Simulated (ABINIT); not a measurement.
# Beyond one shot: WS2 (Tungstenite), part 2 of 3

Wanted: G0W0 and self-consistent gaps of WS2 (Tungstenite), with the cost of the cycles.

ABINIT 10.8.3; PBE and many-body steps on it, plane waves. Known limits of the many-body steps: not at the basis limit; no spin-orbit coupling; coarse k mesh.

So far. Step 4 (G0W0): The gap on the mesh goes from 1.31 eV to 1.99 eV, a correction of +0.69 eV. Step 5 (QSGW, cycle 1): Against G0W0 in ABINIT (3×3×1 mesh, 149 bands, screening to 108.8 eV, Godby-Needs plasmon pole), the gap moves by +0.173 eV.

## Step 6: Screening, 3×3×1 mesh, 149 bands, screening to 108.8 eV

This step: RPA screening on PBE, plane waves, norm-conserving pseudopotentials.

The input, run.abi:

```
acell 3*1.0 Angstrom
rprim 
  3.153199999992 0.000000000002 0.000000000000
  -1.576599999998 2.730751303206 0.000000000000
  0.000000000000 0.000000000000 12.323000000000
ntypat 2
znucl 74 16
natom 6
typat 1 1 2 2 2 2
xred 
  0.333333333333 0.666666666667 0.250000000000
  0.666666666667 0.333333333333 0.750000000000
  0.333333333333 0.666666666667 0.622500000000
  0.666666666667 0.333333333333 0.122500000000
  0.333333333333 0.666666666667 0.877500000000
  0.666666666667 0.333333333333 0.377500000000
pp_dirpath "pseudos"
pseudos "W.upf, S.upf"
ecut 31
ngkpt 3 3 1
nshiftk 1
shiftk 0 0 0
kptopt 1
chksymbreak 0
istwfk *1
occopt 1
irdwfk 1
optdriver 3
nband 149
ecuteps 4
inclvkb 2
awtr 1
symchi 1
gwcalctyp 28
mbpt_sciss 0.749 eV
nqptdm 1
qptdm 
  0 0 0
indata_prefix "in"
outdata_prefix "out"
tmpdata_prefix "tmp"
```

On the command line:

```sh
$ OMP_NUM_THREADS=1 mpirun -n 8 abinit run.abi > log
```

The log of the run:

```text
.Version 10.8.3 of ABINIT. v10.8.2 released Aug 2026.

 Symmetries : space group P6_3/m m c (#194); Bravais hP (primitive hexag.)
[... echo of the input left out ...]
== DATASET  1 ==================================================================
-   mpi_nproc: 8, omp_nthreads: 1 (-1 if OMP is not activated)

--- !DatasetInfo
iteration_state: {dtset: 1, }
dimensions: {natom: 6, nkpt: 3, mband: 149, nsppol: 1, nspinor: 1, nspden: 1, mpw: 5917, }
cutoff_energies: {ecut:  31.0, pawecutdg:  -1.0, }
electrons: {nelect:   5.20000000E+01, charge:   0.00000000E+00, occopt:   1.00000000E+00, tsmear:   1.00000000E-02, }

 SCREENING: Calculation of the susceptibility and dielectric matrices

 Based on a program developped by R.W. Godby, V. Olevano, G. Onida, and L. Reining.
 Incorporated in ABINIT by V. Olevano, G.-M. Rignanese, and M. Torrent.
.Using double precision arithmetic ; gwpc =  8

[... cell and pseudopotentials left out ...]
--------------------------------------------------------------------------------

 ==== K-mesh for the wavefunctions ====
 Number of points in the irreducible wedge :     3
[... list of points left out ...]
 Together with 24 symmetry operations and time-reversal symmetry
 yields     9 points in the full Brillouin Zone.

 ==== Q-mesh for the screening function ====
 Number of points in the irreducible wedge :     3
[... list of points left out ...]
 Together with 24 symmetry operations and time-reversal symmetry
 yields     9 points in the full Brillouin Zone.

 setmesh: FFT mesh size selected  =    18x   18x   80
          total number of points  =        25920

 vcoul_init : cutoff-mode = AUXILIARY_FUNCTION
 q-points for optical limit:   1
     1)      0.000010    0.000020    0.000030

 Dielectric matrix will be calculated only for some
 selected q points provided by the user through the input variables
 nqptdm and qptdm

- screening: taking advantage of time-reversal symmetry
- Maximum band index for partially occupied states nbvw = 26
- Remaining bands to be divided among processors   nbcw = 123
- Number of bands treated by each node ~15

 rdqps: reading QP wavefunctions of the previous step
        looking for file in_QPS
 file not found, 1st iteration initialized with KS eigenelements

 screening : performing a first self-consistency
 update of the energies in W by a scissor operator
 applying a scissor operator of [eV] :   0.749

 Number of electrons calculated from density =   52.0000; Expected =   52.0000
 average of density, n =  0.072620
 r_s =    1.4869
 omega_plasma =   25.9946 [eV]

 calculating chi0 at frequencies [eV] :
  1    0.000000E+00    0.000000E+00
  2    0.000000E+00    2.599465E+01

--------------------------------------------------------------------------------
  q-point number  1        q = ( 0.000000, 0.000000, 0.000000) [r.l.u.]
--------------------------------------------------------------------------------
[... chi0 elements left out ...]
 For q-point:  0.000010 0.000020 0.000030
  dielectric constant =  14.4212
  dielectric constant without local fields =  15.7506

  Average fulfillment of the sum rule on Im[epsilon] for q-point    1 :     84.96  [%]
[... wings left out ...]
== END DATASET(S) ==============================================================
================================================================================

 -outvars: echo values of variables after computation  --------
           etotal      0.0000000000E+00
            nband         149
             nkpt           3
          spgroup         194
 [... the other variables as echoed above ...]

 Calculation completed.
```

It took 11 s on 8 MPI ranks of Arm Neoverse V2, shared host; peak memory 1.6 GiB.

Numbers from this step:

| Property | Result |
| --- | --- |
| ε∞ with local fields, on this mesh, along the program's q direction | 14.42 |
| the same without local fields | 15.75 |
| plasma frequency | 25.99 eV |
| plane waves in the screening matrix | 279 |

This screening uses the functional's bands under a rigid shift, the mean opening of the cycle before.

## Step 7: Screening, 3×3×1 mesh, 149 bands, screening to 108.8 eV

This step: RPA screening on PBE from quasiparticle energies and orbitals, plane waves, norm-conserving pseudopotentials.

run.abi: that of step 6 with these lines changed.

```diff
@@ -33,7 +33,8 @@
 symchi 1
+irdqps 1
 gwcalctyp 28
-mbpt_sciss 0.749 eV
-nqptdm 1
+nqptdm 2
 qptdm 
-  0 0 0
+  0.3333333333 0.0000000000 0.0000000000
+  0.3333333333 0.3333333333 0.0000000000
 indata_prefix "in"
```

The input, mrgscr.stdin:

```
2
merged
q0_SCR
out_SCR
1
```

On the command line:

```sh
$ OMP_NUM_THREADS=1 mpirun -n 8 abinit run.abi > log; mrgscr < mrgscr.stdin
```

The log of the run:

```text
.Version 10.8.3 of ABINIT. v10.8.2 released Aug 2026.

 Symmetries : space group P6_3/m m c (#194); Bravais hP (primitive hexag.)
[... echo of the input left out ...]
== DATASET  1 ==================================================================
-   mpi_nproc: 8, omp_nthreads: 1 (-1 if OMP is not activated)

--- !DatasetInfo
iteration_state: {dtset: 1, }
dimensions: {natom: 6, nkpt: 3, mband: 149, nsppol: 1, nspinor: 1, nspden: 1, mpw: 5917, }
cutoff_energies: {ecut:  31.0, pawecutdg:  -1.0, }
[...]
q-point number  2        q = ( 0.333333, 0.333333, 0.000000) [r.l.u.]
--------------------------------------------------------------------------------
[... chi0 elements left out ...]
  Average fulfillment of the sum rule on Im[epsilon] for q-point    3 :     75.52  [%]

== END DATASET(S) ==============================================================
================================================================================

 -outvars: echo values of variables after computation  --------
           etotal      0.0000000000E+00
            nband         149
             nkpt           3
          spgroup         194
 [... the other variables as echoed above ...]

 Calculation completed.
```

Wall time 5.4 s (8 MPI ranks); peak memory 0.84 GiB.

Numbers from this step:

| Quantity | Value |
| --- | --- |
| plasma frequency | 25.99 eV |
| plane waves in the screening matrix | 279 |

This screening reads the quasiparticle levels of the cycle before.

## Step 8: QSGW, cycle 2

The corrected levels of the last cycle go back in.

This step: QSGW on PBE, plane waves, norm-conserving pseudopotentials.

run.abi: that of step 7 with these lines changed.

```diff
@@ -27,14 +27,21 @@
 irdwfk 1
-optdriver 3
+optdriver 4
 nband 149
-ecuteps 4
-inclvkb 2
-awtr 1
-symchi 1
-irdqps 1
 gwcalctyp 28
-nqptdm 2
-qptdm 
+ecutsigx 31
+symsigma 0
+nkptgw 3
+kptgw 
+  0.0000000000 0.0000000000 0.0000000000
   0.3333333333 0.0000000000 0.0000000000
   0.3333333333 0.3333333333 0.0000000000
+bdgw 
+  13 32
+  13 32
+  13 32
+ecuteps 4
+irdscr 1
+ppmodel 1
+irdqps 1
+rhoqpmix 0.3
 indata_prefix "in"
```

On the command line:

```sh
$ OMP_NUM_THREADS=1 mpirun -n 8 abinit run.abi > log
```

The log of the run:

```text
.Version 10.8.3 of ABINIT. v10.8.2 released Aug 2026.

 Symmetries : space group P6_3/m m c (#194); Bravais hP (primitive hexag.)
[... echo of the input left out ...]
== DATASET  1 ==================================================================
-   mpi_nproc: 8, omp_nthreads: 1 (-1 if OMP is not activated)

--- !DatasetInfo
iteration_state: {dtset: 1, }
dimensions: {natom: 6, nkpt: 3, mband: 149, nsppol: 1, nspinor: 1, nspden: 1, mpw: 5917, }
cutoff_energies: {ecut:  31.0, pawecutdg:  -1.0, }
[...]
Convergence of QP corrections
 >>>>> For spin  1 <<<<<
.  kptgw no:  1; Maximum DeltaE = (   0.000   0.000) for band index:  7
.  kptgw no:  2; Maximum DeltaE = (  -0.092  -0.003) for band index: 17
.  kptgw no:  3; Maximum DeltaE = (  -0.122   0.006) for band index: 16

== END DATASET(S) ==============================================================
================================================================================

 -outvars: echo values of variables after computation  --------
           etotal      0.0000000000E+00
            nband         149
             nkpt           3
          spgroup         194
 [... the other variables as echoed above ...]

 Calculation completed.
```

The job ended after 18 s (8 MPI ranks; peak memory 1.8 GiB; 2.4 min of CPU time).

This step gave:

* quasiparticle gap on the points computed: 1.909 eV
* gap of the density functional on the mesh: 1.305 eV
* k of the valence top: 0, 0, 0
* k of the conduction bottom: 0.3333, 0.3333, 0
* least direct quasiparticle gap on the computed points: 2.642 eV

Against the cycle before, the gap moves by −0.255 eV.

## Step 9: Screening, 3×3×1 mesh, 149 bands, screening to 108.8 eV

This step: RPA screening on PBE, plane waves, norm-conserving pseudopotentials.

run.abi: that of step 8 with these lines changed.

```diff
@@ -27,21 +27,13 @@
 irdwfk 1
-optdriver 4
+optdriver 3
 nband 149
+ecuteps 4
+inclvkb 2
+awtr 1
+symchi 1
 gwcalctyp 28
-ecutsigx 31
-symsigma 0
-nkptgw 3
-kptgw 
-  0.0000000000 0.0000000000 0.0000000000
-  0.3333333333 0.0000000000 0.0000000000
-  0.3333333333 0.3333333333 0.0000000000
-bdgw 
-  13 32
-  13 32
-  13 32
-ecuteps 4
-irdscr 1
-ppmodel 1
-irdqps 1
-rhoqpmix 0.3
+mbpt_sciss 0.739 eV
+nqptdm 1
+qptdm 
+  0 0 0
 indata_prefix "in"
```

The log of the run:

```text
.Version 10.8.3 of ABINIT. v10.8.2 released Aug 2026.

 Symmetries : space group P6_3/m m c (#194); Bravais hP (primitive hexag.)
[... echo of the input left out ...]
== DATASET  1 ==================================================================
-   mpi_nproc: 8, omp_nthreads: 1 (-1 if OMP is not activated)

--- !DatasetInfo
iteration_state: {dtset: 1, }
dimensions: {natom: 6, nkpt: 3, mband: 149, nsppol: 1, nspinor: 1, nspden: 1, mpw: 5917, }
cutoff_energies: {ecut:  31.0, pawecutdg:  -1.0, }
[...]
[... chi0 elements left out ...]
 For q-point:  0.000010 0.000020 0.000030
  dielectric constant =  14.4539
  dielectric constant without local fields =  15.7888

  Average fulfillment of the sum rule on Im[epsilon] for q-point    1 :     84.91  [%]
[... wings left out ...]
== END DATASET(S) ==============================================================
================================================================================

 -outvars: echo values of variables after computation  --------
           etotal      0.0000000000E+00
            nband         149
             nkpt           3
          spgroup         194
 [... the other variables as echoed above ...]

 Calculation completed.
```

Elapsed: 11 s, on 8 MPI ranks; peak memory 1.6 GiB; 90 s of CPU time.

This step gave:

```
ε∞ with local fields, on this mesh, along the program's q direction : 14.45
the same without local fields                                       : 15.79
plasma frequency                                                    : 25.99 eV
plane waves in the screening matrix                                 : 279
```

This screening uses the functional's bands under a rigid shift, the mean opening of the cycle before.

## Step 10: Screening, 3×3×1 mesh, 149 bands, screening to 108.8 eV

This step: RPA screening on PBE from quasiparticle energies and orbitals, plane waves, norm-conserving pseudopotentials.

run.abi: that of step 9 with these lines changed.

```diff
@@ -33,7 +33,8 @@
 symchi 1
+irdqps 1
 gwcalctyp 28
-mbpt_sciss 0.739 eV
-nqptdm 1
+nqptdm 2
 qptdm 
-  0 0 0
+  0.3333333333 0.0000000000 0.0000000000
+  0.3333333333 0.3333333333 0.0000000000
 indata_prefix "in"
```

mrgscr.stdin is that of step 7.

On the command line:

```sh
$ OMP_NUM_THREADS=1 mpirun -n 8 abinit run.abi > log; mrgscr < mrgscr.stdin
```

The log of the run:

```text
.Version 10.8.3 of ABINIT. v10.8.2 released Aug 2026.

 Symmetries : space group P6_3/m m c (#194); Bravais hP (primitive hexag.)
[... echo of the input left out ...]
== DATASET  1 ==================================================================
-   mpi_nproc: 8, omp_nthreads: 1 (-1 if OMP is not activated)

--- !DatasetInfo
iteration_state: {dtset: 1, }
dimensions: {natom: 6, nkpt: 3, mband: 149, nsppol: 1, nspinor: 1, nspden: 1, mpw: 5917, }
cutoff_energies: {ecut:  31.0, pawecutdg:  -1.0, }
[...]
q-point number  2        q = ( 0.333333, 0.333333, 0.000000) [r.l.u.]
--------------------------------------------------------------------------------
[... chi0 elements left out ...]
  Average fulfillment of the sum rule on Im[epsilon] for q-point    3 :     75.74  [%]

== END DATASET(S) ==============================================================
================================================================================

 -outvars: echo values of variables after computation  --------
           etotal      0.0000000000E+00
            nband         149
             nkpt           3
          spgroup         194
 [... the other variables as echoed above ...]

 Calculation completed.
```

Wall time 5.4 s (8 MPI ranks); peak memory 0.84 GiB.

Numbers from this step:

- plasma frequency: 25.99 eV
- plane waves in the screening matrix: 279

This screening reads the quasiparticle levels of the cycle before.

## Step 11: QSGW, cycle 3

This step: QSGW on PBE, plane waves, norm-conserving pseudopotentials.

run.abi: that of step 10 with these lines changed.

```diff
@@ -27,14 +27,21 @@
 irdwfk 1
-optdriver 3
+optdriver 4
 nband 149
-ecuteps 4
-inclvkb 2
-awtr 1
-symchi 1
-irdqps 1
 gwcalctyp 28
-nqptdm 2
-qptdm 
+ecutsigx 31
+symsigma 0
+nkptgw 3
+kptgw 
+  0.0000000000 0.0000000000 0.0000000000
   0.3333333333 0.0000000000 0.0000000000
   0.3333333333 0.3333333333 0.0000000000
+bdgw 
+  13 32
+  13 32
+  13 32
+ecuteps 4
+irdscr 1
+ppmodel 1
+irdqps 1
+rhoqpmix 0.3
 indata_prefix "in"
```

On the command line:

```sh
$ OMP_NUM_THREADS=1 mpirun -n 8 abinit run.abi > log
```

The log of the run:

```text
.Version 10.8.3 of ABINIT. v10.8.2 released Aug 2026.

 Symmetries : space group P6_3/m m c (#194); Bravais hP (primitive hexag.)
[... echo of the input left out ...]
== DATASET  1 ==================================================================
-   mpi_nproc: 8, omp_nthreads: 1 (-1 if OMP is not activated)

--- !DatasetInfo
iteration_state: {dtset: 1, }
dimensions: {natom: 6, nkpt: 3, mband: 149, nsppol: 1, nspinor: 1, nspden: 1, mpw: 5917, }
cutoff_energies: {ecut:  31.0, pawecutdg:  -1.0, }
[...]
Convergence of QP corrections
 >>>>> For spin  1 <<<<<
.  kptgw no:  1; Maximum DeltaE = (   0.000   0.000) for band index:  1
.  kptgw no:  2; Maximum DeltaE = (   0.043   0.003) for band index: 16
.  kptgw no:  3; Maximum DeltaE = (   0.025   0.020) for band index: 16

== END DATASET(S) ==============================================================
================================================================================

 -outvars: echo values of variables after computation  --------
           etotal      0.0000000000E+00
            nband         149
             nkpt           3
          spgroup         194
 [... the other variables as echoed above ...]

 Calculation completed.
```

Run time: 18 s. Hardware: 8 MPI ranks; peak memory 1.8 GiB; 2.4 min of CPU time.

Numbers from this step:

```yaml
quasiparticle_gap_on_the_points_computed: 1.841 eV
gap_of_the_density_functional_on_the_mesh: 1.305 eV
k_of_the_valence_top: 0, 0, 0
k_of_the_conduction_bottom: 0.3333, 0.3333, 0
least_direct_quasiparticle_gap_on_the_computed_points: 2.614 eV
```

Against the cycle before, the gap moves by −0.068 eV.

## Step 12: Screening, 3×3×1 mesh, 149 bands, screening to 108.8 eV

This step: RPA screening on PBE, plane waves, norm-conserving pseudopotentials.

run.abi: that of step 11 with these lines changed.

```diff
@@ -27,21 +27,13 @@
 irdwfk 1
-optdriver 4
+optdriver 3
 nband 149
+ecuteps 4
+inclvkb 2
+awtr 1
+symchi 1
 gwcalctyp 28
-ecutsigx 31
-symsigma 0
-nkptgw 3
-kptgw 
-  0.0000000000 0.0000000000 0.0000000000
-  0.3333333333 0.0000000000 0.0000000000
-  0.3333333333 0.3333333333 0.0000000000
-bdgw 
-  13 32
-  13 32
-  13 32
-ecuteps 4
-irdscr 1
-ppmodel 1
-irdqps 1
-rhoqpmix 0.3
+mbpt_sciss 0.751 eV
+nqptdm 1
+qptdm 
+  0 0 0
 indata_prefix "in"
```

The log of the run:

```text
.Version 10.8.3 of ABINIT. v10.8.2 released Aug 2026.

 Symmetries : space group P6_3/m m c (#194); Bravais hP (primitive hexag.)
[... echo of the input left out ...]
== DATASET  1 ==================================================================
-   mpi_nproc: 8, omp_nthreads: 1 (-1 if OMP is not activated)

--- !DatasetInfo
iteration_state: {dtset: 1, }
dimensions: {natom: 6, nkpt: 3, mband: 149, nsppol: 1, nspinor: 1, nspden: 1, mpw: 5917, }
cutoff_energies: {ecut:  31.0, pawecutdg:  -1.0, }
[...]
[... chi0 elements left out ...]
 For q-point:  0.000010 0.000020 0.000030
  dielectric constant =  14.4147
  dielectric constant without local fields =  15.7430

  Average fulfillment of the sum rule on Im[epsilon] for q-point    1 :     84.97  [%]
[... wings left out ...]
== END DATASET(S) ==============================================================
================================================================================

 -outvars: echo values of variables after computation  --------
           etotal      0.0000000000E+00
            nband         149
             nkpt           3
          spgroup         194
 [... the other variables as echoed above ...]

 Calculation completed.
```

The job ended after 11 s (8 MPI ranks; peak memory 1.6 GiB; 90 s of CPU time).

This step gave:

- ε∞ with local fields, on this mesh, along the program's q direction: 14.41
- the same without local fields: 15.74
- plasma frequency: 25.99 eV
- plane waves in the screening matrix: 279

This screening uses the functional's bands under a rigid shift, the mean opening of the cycle before.

## Step 13: Screening, 3×3×1 mesh, 149 bands, screening to 108.8 eV

This step: RPA screening on PBE from quasiparticle energies and orbitals, plane waves, norm-conserving pseudopotentials.

run.abi: that of step 12 with these lines changed.

```diff
@@ -33,7 +33,8 @@
 symchi 1
+irdqps 1
 gwcalctyp 28
-mbpt_sciss 0.751 eV
-nqptdm 1
+nqptdm 2
 qptdm 
-  0 0 0
+  0.3333333333 0.0000000000 0.0000000000
+  0.3333333333 0.3333333333 0.0000000000
 indata_prefix "in"
```

mrgscr.stdin is that of step 10.

On the command line:

```sh
$ OMP_NUM_THREADS=1 mpirun -n 8 abinit run.abi > log; mrgscr < mrgscr.stdin
```

The log of the run:

```text
.Version 10.8.3 of ABINIT. v10.8.2 released Aug 2026.

 Symmetries : space group P6_3/m m c (#194); Bravais hP (primitive hexag.)
[... echo of the input left out ...]
== DATASET  1 ==================================================================
-   mpi_nproc: 8, omp_nthreads: 1 (-1 if OMP is not activated)

--- !DatasetInfo
iteration_state: {dtset: 1, }
dimensions: {natom: 6, nkpt: 3, mband: 149, nsppol: 1, nspinor: 1, nspden: 1, mpw: 5917, }
cutoff_energies: {ecut:  31.0, pawecutdg:  -1.0, }
[...]
q-point number  2        q = ( 0.333333, 0.333333, 0.000000) [r.l.u.]
--------------------------------------------------------------------------------
[... chi0 elements left out ...]
  Average fulfillment of the sum rule on Im[epsilon] for q-point    3 :     75.72  [%]

== END DATASET(S) ==============================================================
================================================================================

 -outvars: echo values of variables after computation  --------
           etotal      0.0000000000E+00
            nband         149
             nkpt           3
          spgroup         194
 [... the other variables as echoed above ...]

 Calculation completed.
```

Wall time 5.4 s (8 MPI ranks); peak memory 0.84 GiB.

Numbers from this step:

| Quantity | Value |
| --- | --- |
| plasma frequency | 25.99 eV |
| plane waves in the screening matrix | 279 |

This screening reads the quasiparticle levels of the cycle before.

(Continued in part 3 of 3.)

[Paths, hosts, dates, memory and timing lines, banners, echoed tables and standing remarks are left out of the program output.]

[Logs are printed without paths, hosts, clocks, repeated set-up lines and the standing remarks that a program may print on its own settings, such as how far it seeks lower states.]

[Runs of the session that timed out or met a known fault of the program may be left out.]

[Hosts, paths, dates, database ids (printed as entryN), source tags and the programs' standing remarks are cut or masked in the printed files.]

[G0W0 gaps are taken among the corrected bands and points alone; a level outside them can change the order at an edge.]

[Where the unnamed code stands beside ABINIT at settings called matched, ABINIT's density can come from a denser mesh and the files from another edition; pairs whose starting gaps differed by over 0.03 eV were left out, so agreement reads better than it is.]
